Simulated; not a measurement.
# The (211) face of bcc K (8-atom slab): surface electronic structure, part 2 of 3

How far below the vacuum do the levels of the (211) face of bcc K (8-atom slab) lie, and where along the normal do they sit?

DFT, PBEsol, plane-wave PAW, default files, scalar-relativistic.

So far, work function, upper face (eV): step 2 (relaxation) 2.25.

**3. Bands by layer (continued)**

A(k,E), total over k along the path and E. Zero: Fermi level.

Ten even steps from '_' (0.0 eV⁻¹) to '@' (11.4 eV⁻¹), each cell a mean:
```
**##**######======**##******######%%%%####****####**====**##
**######%%**++++++++####**##@@******##**####**####++++++++@@
******####**++====++****++====**++++****====**##**++====++==
%%##**++==========++****++++--==++****##********++++======--
******------++++++====++##++------**##**####**==--==++++----
--++==--::::--++==------**##::::::--==++++**==--::--==++--::
--------::--------------==++::::--::..--====----::------::::
--::::------::....::::--::..::----....::::::--------....::::
__..::----::..........::____----........____..--::......::--
______..::..........::____..--::......________..::........--
__________..::......________........______________::....::..
____________......__________________________________....____
____________________________________________________________
____________________________________________________________
____________________________________________________________
____________________________________________________________
____________________________________________________________
____________________________________________________________
____________________________________________________________
____________________________________________________________
____________________________________________________________
____________________________________________________________
```
Columns: k along the path (Å⁻¹) from 0 to 4.22 (not evenly spaced); rows upwards: E (eV) from -7.7 to 3.7.

A(k,E), top over k along the path and E. Zero: Fermi level.

Ten even steps from '0' (0.00 eV⁻¹) to '9' (2.85 eV⁻¹), each cell a mean:
```
677776545776777779888877765567
788885565578889666778887755558
767876545677654666775577765454
987645555666763467788777555553
676433555446863346878874445543
354333465334673334455643335533
433333323333442332134443333332
322433211223213321122234321133
012332111122014321210012211123
000012211220003222100000221123
000001222100000110000000012221
000000010000000000000000000100
000000000000000000000000000000
000000000000000000000000000000
000000000000000000000000000000
000000000000000000000000000000
000000000000000000000000000000
000000000000000000000000000000
000000000000000000000000000000
000000000000000000000000000000
000000000000000000000000000000
000000000000000000000000000000
```
Columns: k along the path (Å⁻¹) from 0 to 4.22 (not evenly spaced); rows upwards: E (eV) from -7.7 to 3.7.

A(k,E), middle over k along the path and E. Zero: Fermi level.

Values in eV⁻¹, 12 rows by 16 columns, each cell a mean:
```
2.01 2.04 2.39 1.57 1.48 2.26 1.98 2.59 2.36 2.61 2.33 2.18 2.11 2.07 1.38 2.44
2.32 2.32 2.17 1.51 1.48 2.03 1.89 1.36 1.81 1.78 1.98 1.70 2.35 1.81 1.42 1.49
2.43 1.81 1.01 1.52 1.65 1.59 2.30 1.41 1.11 2.38 2.61 2.56 1.57 1.35 1.61 0.98
1.46 1.30 0.96 1.17 1.29 1.21 1.80 1.49 0.93 0.99 1.39 1.78 1.14 1.03 1.33 0.87
0.82 1.11 1.29 0.68 0.52 0.77 0.72 0.78 1.11 0.60 0.73 0.71 1.26 0.91 0.52 1.10
0.09 0.20 0.57 0.65 0.63 0.61 0.12 0.71 0.73 0.60 0.16 0.08 0.29 0.69 0.59 0.90
0.03 0.04 0.07 0.32 0.35 0.08 0.04 0.07 0.10 0.07 0.04 0.03 0.05 0.16 0.42 0.15
0.02 0.02 0.03 0.03 0.03 0.03 0.02 0.03 0.03 0.03 0.02 0.02 0.02 0.03 0.04 0.03
0.01 0.01 0.02 0.02 0.02 0.02 0.01 0.02 0.02 0.02 0.01 0.01 0.01 0.02 0.02 0.02
0.01 0.01 0.01 0.01 0.01 0.01 0.01 0.01 0.01 0.01 0.01 0.01 0.01 0.01 0.01 0.01
0.01 0.01 0.01 0.01 0.01 0.01 0.01 0.01 0.01 0.01 0.01 0.01 0.01 0.01 0.01 0.01
0.01 0.01 0.01 0.01 0.01 0.01 0.01 0.01 0.01 0.01 0.01 0.01 0.01 0.01 0.01 0.01
```
Columns: k along the path (Å⁻¹) from 0 to 4.22 (not evenly spaced); rows upwards: E (eV) from -7.7 to 3.7.

Peaks of A(k,E) at the labelled points: for each region the eleven nearest the zero at most, each over 6 % of that point's highest, and the highest may be left out; weight and spread sum the levels within three half widths or 0.3 eV, so near peaks share levels. Peaks of the spectral function, the first 40 of 124 rows:

| point | weight on | E (eV) | A (1/eV) | weight near the peak | rms spread of levels (eV) |
| --- | --- | --- | --- | --- | --- |
| (½,0) | total | -0.18 | 5.747 | 4 | 0.134 |
| (½,0) | total | 0.06 | 6.017 | 5 | 0.243 |
| (½,0) | total | 0.5 | 5.247 | 4 | 0.222 |
| (½,0) | total | 1.08 | 5.755 | 3 | 0.214 |
| (½,0) | total | 1.64 | 11.88 | 9 | 0.187 |
| (½,0) | total | 1.98 | 9.965 | 10 | 0.247 |
| (½,0) | total | 2.26 | 8.471 | 8 | 0.273 |
| (½,0) | total | 2.8 | 9.442 | 7 | 0.189 |
| (½,0) | total | 3.64 | 9.117 | 7 | 0.144 |
| (½,0) | top | 0.06 | 1.677 | 1.21 | 0.234 |
| (½,0) | top | 0.5 | 1.59 | 1.262 | 0.222 |
| (½,0) | top | 1.08 | 1.474 | 0.728 | 0.211 |
| (½,0) | top | 1.64 | 2.932 | 2.554 | 0.193 |
| (½,0) | top | 2 | 3.131 | 2.761 | 0.227 |
| (½,0) | top | 2.82 | 3.027 | 1.928 | 0.157 |
| (½,0) | top | 3.62 | 2.61 | 2.066 | 0.154 |
| (½,0) | middle | -0.18 | 2.638 | 1.43 | 0.111 |
| (½,0) | middle | 0.5 | 1.733 | 1.004 | 0.21 |
| (½,0) | middle | 1.08 | 2.021 | 1.057 | 0.209 |
| (½,0) | middle | 1.64 | 4.049 | 2.624 | 0.163 |
| (½,0) | middle | 2.3 | 3.118 | 2.49 | 0.235 |
| (½,0) | middle | 3.02 | 2.398 | 1.413 | 0.166 |
| (½,0) | middle | 3.62 | 2.066 | 1.368 | 0.124 |
| Γ | total | -2.12 | 2.704 | 2 | 0.156 |
| Γ | total | -1.82 | 2.821 | 2 | 0.156 |
| Γ | total | -1.32 | 2.601 | 1 | 0 |
| Γ | total | -0.64 | 2.582 | 1 | 0 |
| Γ | total | 0.1 | 3.063 | 2 | 0.215 |
| Γ | total | 0.82 | 8.69 | 6 | 0.206 |
| Γ | total | 1.34 | 6.924 | 5 | 0.257 |
| Γ | total | 1.7 | 4.72 | 6 | 0.319 |
| Γ | total | 2.1 | 7.318 | 5 | 0.2 |
| Γ | total | 2.64 | 6.121 | 5 | 0.282 |
| Γ | total | 3.18 | 7.458 | 5 | 0.158 |
| Γ | top | -1.82 | 0.851 | 0.473 | 0.143 |
| Γ | top | -1.32 | 0.817 | 0.324 | 0 |
| Γ | top | -0.64 | 0.679 | 0.259 | 0 |
| Γ | top | 0.1 | 0.869 | 0.433 | 0.196 |
| Γ | top | 0.84 | 2.433 | 1.518 | 0.188 |
| Γ | top | 1.34 | 2.057 | 1.482 | 0.253 |

The DOS has structure finer than the step of the table below, so its rows give means over 1 eV, whole bins alone (the curve runs from -17.8 to 3.58 eV). Peaks (eV: height): total -15.5: 122; K 4s 0.3: 6.42; K 4p* 3.2: 18.7; K 3p -15.5: 121.

* holds the states left over by the projection beside any projected weight of its own. The DOS by E, zero at the Fermi level; means over each step; values in states/eV/cell:

| E (eV) | total | K 4s | K 4p* | K 3p |
| --- | --- | --- | --- | --- |
| -17 | 0 | 0 | 0 | 0 |
| -16 | 34.4 | 0.0655 | 0 | 34.3 |
| -15 | 13.6 | 0.0246 | 0 | 13.6 |
| -14 | 0 | 0 | 0 | 0 |
| -13 | 0 | 0 | 0 | 0 |
| -12 | 0 | 0 | 0 | 0 |
| -11 | 0 | 0 | 0 | 0 |
| -10 | 0 | 0 | 0 | 0 |
| -9 | 0 | 0 | 0 | 0 |
| -8 | 0 | 0 | 0 | 0 |
| -7 | 0 | 0 | 0 | 0 |
| -6 | 0 | 0 | 0 | 0 |
| -5 | 0 | 0 | 0 | 0 |
| -4 | 0 | 0 | 0 | 0 |
| -3 | 0 | 7.1e-5 | 0 | 0 |
| -2 | 1.19 | 1.18 | 0.0154 | 0 |
| -1 | 3.96 | 3.85 | 0.114 | 0 |
| 0 | 6.53 | 5.65 | 0.877 | 0 |
| 1 | 10.6 | 3.01 | 7.59 | 0 |
| 2 | 13.6 | 0.683 | 13.0 | 0 |
| 3 | 17.2 | 0.454 | 16.8 | 0 |

Simulated valence spectra by photon energy, shown to 13 eV, since a deeper line would dwarf them at some energies; the 100 % can be that line's tail at the edge; this run's widths, added to any smearing of the DOS itself: Gaussian 0.35 eV, Lorentzian 0.2 eV plus 0.05 an eV of depth. The intensity by binding energy, zero at the Fermi level; values in % of the maximum within 13 eV:

| binding energy (eV) | 21.2 eV | 60 eV | 1486.7 eV | 2150 eV | 5414.7 eV |
| --- | --- | --- | --- | --- | --- |
| -1 | 2.52 | 4.77 | 4.21 | 4.92 | 3.52 |
| 0 | 58.0 | 58.4 | 39.5 | 55.8 | 58.3 |
| 1 | 78.6 | 78.2 | 53.2 | 75.6 | 79.8 |
| 2 | 24.9 | 25.2 | 20.1 | 27.4 | 27.2 |
| 3 | 2.05 | 5.94 | 5.86 | 6.45 | 3.85 |
| 4 | 0.772 | 5.52 | 5.85 | 6.06 | 2.86 |
| 5 | 0.417 | 6.14 | 6.67 | 6.79 | 2.91 |
| 6 | 0.263 | 7.24 | 7.98 | 8.05 | 3.30 |
| 7 | 0.182 | 8.87 | 9.84 | 9.88 | 3.97 |
| 8 | 0.133 | 11.2 | 12.5 | 12.5 | 4.98 |
| 9 | 0.102 | 14.8 | 16.5 | 16.5 | 6.52 |
| 10 | 0.0805 | 20.4 | 22.9 | 22.9 | 8.97 |
| 11 | 0.0652 | 29.9 | 33.8 | 33.8 | 13.2 |
| 12 | - | 48.2 | 54.8 | 54.8 | 21.4 |

Maxima picked by a test of local sharpness, so broad peaks and shoulders can be missing; peaks within 0.45 eV of a curve's cut are left out. Valence peaks, by row:

| photon energy (eV) | binding energy (eV) | height (% of the maximum within 13 eV) | main shell | its share (%) |
| --- | --- | --- | --- | --- |
| 21.2 | 0.4 | 100 | K 4s | 98.73 |
| 60 | 15.65 | 2294 | K 3p | 99.96 |
| 60 | 0.4 | 100 | K 4s | 95.84 |
| 1487 | 15.6 | 2572 | K 3p | 99.97 |
| 1487 | 0.4 | 66.13 | K 4s | 94.4 |
| 2150 | 15.6 | 2571 | K 3p | 99.96 |
| 2150 | 0.4 | 94.25 | K 4s | 96.07 |
| 5415 | 15.6 | 1002 | K 3p | 99.88 |
| 5415 | 0.4 | 100 | K 4s | 98.56 |

The planar mean, electrostatic potential oscillates, so the rows of the table below give means over windows of 2.04 Å about each position, cut where the curve ends. Its maxima inside the range that stand out by 2 % of the span (Å: eV): 7.7: -0.143, 9.7: 0.780, 11.9: 0.364, 14.0: 0.570, 16.0: 0.364, 18.2: 0.780, 20.2: -0.143. Its minima: 6.8: -2.13, 8.6: -1.95, 10.9: -1.87, 12.9: -1.89, 15.0: -1.89, 17.0: -1.87, 19.3: -1.95, 21.1: -2.13.

From the Fermi level. Planar mean, electrostatic potential against z; means over each step:

z (Å), planar mean, electrostatic potential (eV) and a bar from the least value:
```
     1.02       2.25 ##############################
     3.06       2.23 ##############################
     5.10       1.60 ########################
     7.14      -1.12 
     9.18      -0.56 #####
    11.22      -0.76 ###
    13.26      -0.71 ####
    15.30      -0.78 ###
    17.34      -0.64 ####
    19.38      -0.88 ##
    21.42      -0.70 ####
    23.46       2.01 ############################
    25.50       2.24 ##############################
    27.54       2.25 ##############################
```

Sums over each group's atoms; left-over states aren't shared out by site. Site centres, by row:

| group | element | shell | occupied states | centre of occupied part (eV) | centre up to the window's top (eV) |
| --- | --- | --- | --- | --- | --- |
| layer 1 | K | 4s | 0.9636 | -0.8678 | 0.01214 |
| layer 1 | K | 3p | 5.991 | -15.85 | -15.85 |
| layer 2 | K | 4s | 0.9841 | -1.007 | -0.1187 |
| layer 2 | K | 3p | 5.989 | -15.59 | -15.59 |
| layer 3 | K | 4s | 0.9655 | -1.08 | -0.1598 |
| layer 3 | K | 3p | 5.987 | -15.52 | -15.52 |
| middle | K | 4s | 1.944 | -1.069 | -0.1627 |
| middle | K | 3p | 11.97 | -15.51 | -15.51 |
| other layers | K | 4s | 2.913 | -0.985 | -0.08768 |
| other layers | K | 3p | 17.97 | -15.65 | -15.65 |

The spectra weight each projected shell by its atomic cross section (Dirac–Hartree–Slater) and angular factor, for linear light with the analyser at 0° from the polarisation. Broadening, on top of any smearing of the DOS itself: a Gaussian of 0.35 eV and a Lorentzian of 0.2 eV plus 0.05 times the binding energy (full widths), Fermi edge at 20 K. Each atom is damped by exp[−depth/(λ cos θ)], θ = 30° from the normal, λ from the universal curve. Curves are cut 10 eV under the photon energy, above any shell that the free atom's threshold puts out of reach, or at the lower edge of the window: 11.2 eV at 21.2 eV, 17.9 eV at 60 eV, 17.9 eV at 1486.7 eV, 17.9 eV at 2150 eV and 17.9 eV at 5414.7 eV. A star in tables and legends marks shells that hold the states left over by the projection (0.5 % of the filled ones), a stand-in for orbitals that the files don't project on. Dipole terms alone, which is rough above 3 keV; no background, satellites or final-state effects.

How the area divides among the shells (%):

| shell | 21.2 eV | 60 eV | 1486.7 eV | 2150 eV | 5414.7 eV |
| --- | --- | --- | --- | --- | --- |
| K 4s | 99.0 | 3.8 | 2.3 | 3.4 | 8.9 |
| K 3p | 0.0 | 96.2 | 97.6 | 96.6 | 91.1 |

Cross sections used, in Mb an electron:

| shell | 21.2 eV | 60 eV | 1486.7 eV | 2150 eV | 5414.7 eV |
| --- | --- | --- | --- | --- | --- |
| K 4s | 0.052 | 0.018 | 9.0e-5 | 4.1e-5 | 4.5e-6 |
| K 3p | - | 0.18 | 8.2e-4 | 2.7e-4 | 1.4e-5 |

Regions along c: top from 18.2 to 25.2 Å, middle from 11.0 to 16.9 Å.

States with weight above 0.08 nearest the zero at (½,0) of the zone, within the window kept, -2.1 to 3.7 eV (levels that the program groups as degenerate share a row):

| E (eV) | weight, total | weight, top | weight, middle |
| --- | --- | --- | --- |
| -0.21 | 1.00 | 0.14 | 0.54 |
| -0.18 | 1.00 | 0.12 | 0.56 |
| 0.05 | 1.00 | 0.31 | 0.18 |
| 0.09 | 1.00 | 0.32 | 0.14 |
| 0.47 | 1.00 | 0.31 | 0.34 |
| 0.55 | 1.00 | 0.32 | 0.34 |
| 1.04 | 1.00 | 0.28 | 0.30 |
| 1.10 | 1.00 | 0.23 | 0.42 |
| 1.52 | 1.00 | 0.22 | 0.33 |
| 1.59 | 1.00 | 0.36 | 0.14 |

States with weight above 0.08 nearest the zero at Γ of the zone, within the window kept, -2.1 to 3.7 eV (levels that the program groups as degenerate share a row):

| E (eV) | weight, total | weight, top | weight, middle |
| --- | --- | --- | --- |
| -1.31 | 1.00 | 0.32 | 0.34 |
| -0.63 | 1.00 | 0.26 | 0.33 |
| 0.09 | 1.00 | 0.31 | 0.20 |
| 0.52 | 1.00 | 0.13 | 0.57 |
| 0.72 | 1.00 | 0.12 | 0.57 |
| 0.79 | 1.00 | 0.35 | 0.25 |
| 0.85 | 1.00 | 0.33 | 0.15 |
| 0.89 | 1.00 | 0.29 | 0.18 |
| 1.21 | 1.00 | 0.30 | 0.36 |
| 1.34 | 1.00 | 0.34 | 0.30 |

States with weight above 0.08 nearest the zero at (0,½) of the zone, within the window kept, -2.1 to 3.7 eV (levels that the program groups as degenerate share a row):

| E (eV) | weight, total | weight, top | weight, middle |
| --- | --- | --- | --- |
| 0.38 | 2.00 | 0.27 | 1.14 |
| 0.44 | 2.00 | 0.33 | 0.97 |
| 0.63 | 2.00 | 0.55 | 0.44 |
| 0.72 | 2.00 | 0.65 | 0.29 |
| 1.05 | 2.00 | 0.62 | 0.70 |
| 1.10 | 2.00 | 0.51 | 0.86 |
| 1.60 | 2.00 | 0.55 | 0.65 |
| 1.66 | 2.00 | 0.64 | 0.52 |
| 1.98 | 2.00 | 0.79 | 0.23 |
| 2.42 | 2.00 | 0.66 | 0.37 |

States with weight above 0.08 nearest the zero at (½,½) of the zone, within the window kept, -2.1 to 3.7 eV (levels that the program groups as degenerate share a row):

| E (eV) | weight, total | weight, top | weight, middle |
| --- | --- | --- | --- |
| -1.37 | 2.00 | 0.30 | 1.06 |
| -1.07 | 2.00 | 0.64 | 0.32 |
| -0.59 | 2.00 | 0.63 | 0.67 |
| 0.03 | 2.00 | 0.51 | 0.68 |
| 0.77 | 2.00 | 0.63 | 0.39 |
| 1.35 | 2.00 | 0.69 | 0.51 |
| 1.91 | 2.00 | 0.55 | 0.39 |
| 2.57 | 2.00 | 0.51 | 0.63 |
| 2.81 | 2.00 | 0.30 | 0.29 |
| 2.98 | 2.00 | 0.33 | 0.85 |

The largest force component on a free atom is 0.004 eV/Å, so the atoms are at rest for these settings too. At the Fermi level the DOS is 6.35 states/eV a cell, and on the broadened curves K 4s holds 89 % of the total there.

The run (SCF, states at listed k-points, fields at the nuclei and DOS, PBEsol, K, 8 atoms, k-mesh 14×14×1, cutoff 420 eV) took 76 s on 4 threads of Intel Xeon Platinum 8488C (Sapphire Rapids), shared host.

[end of part 2 of 3]

[Logs are printed without paths, hosts, clocks, repeated set-up lines and the standing remarks that a program may print on its own settings, such as how far it seeks lower states.]

[Hosts, paths, dates, database ids (printed as entryN), source tags and the programs' standing remarks are cut or masked in the printed files.]

[Maps of the electrostatic potential energy from the program leave out the sawtooth potential of an applied field or a dipole correction, so their vacuum need not be flat; work functions include it.]
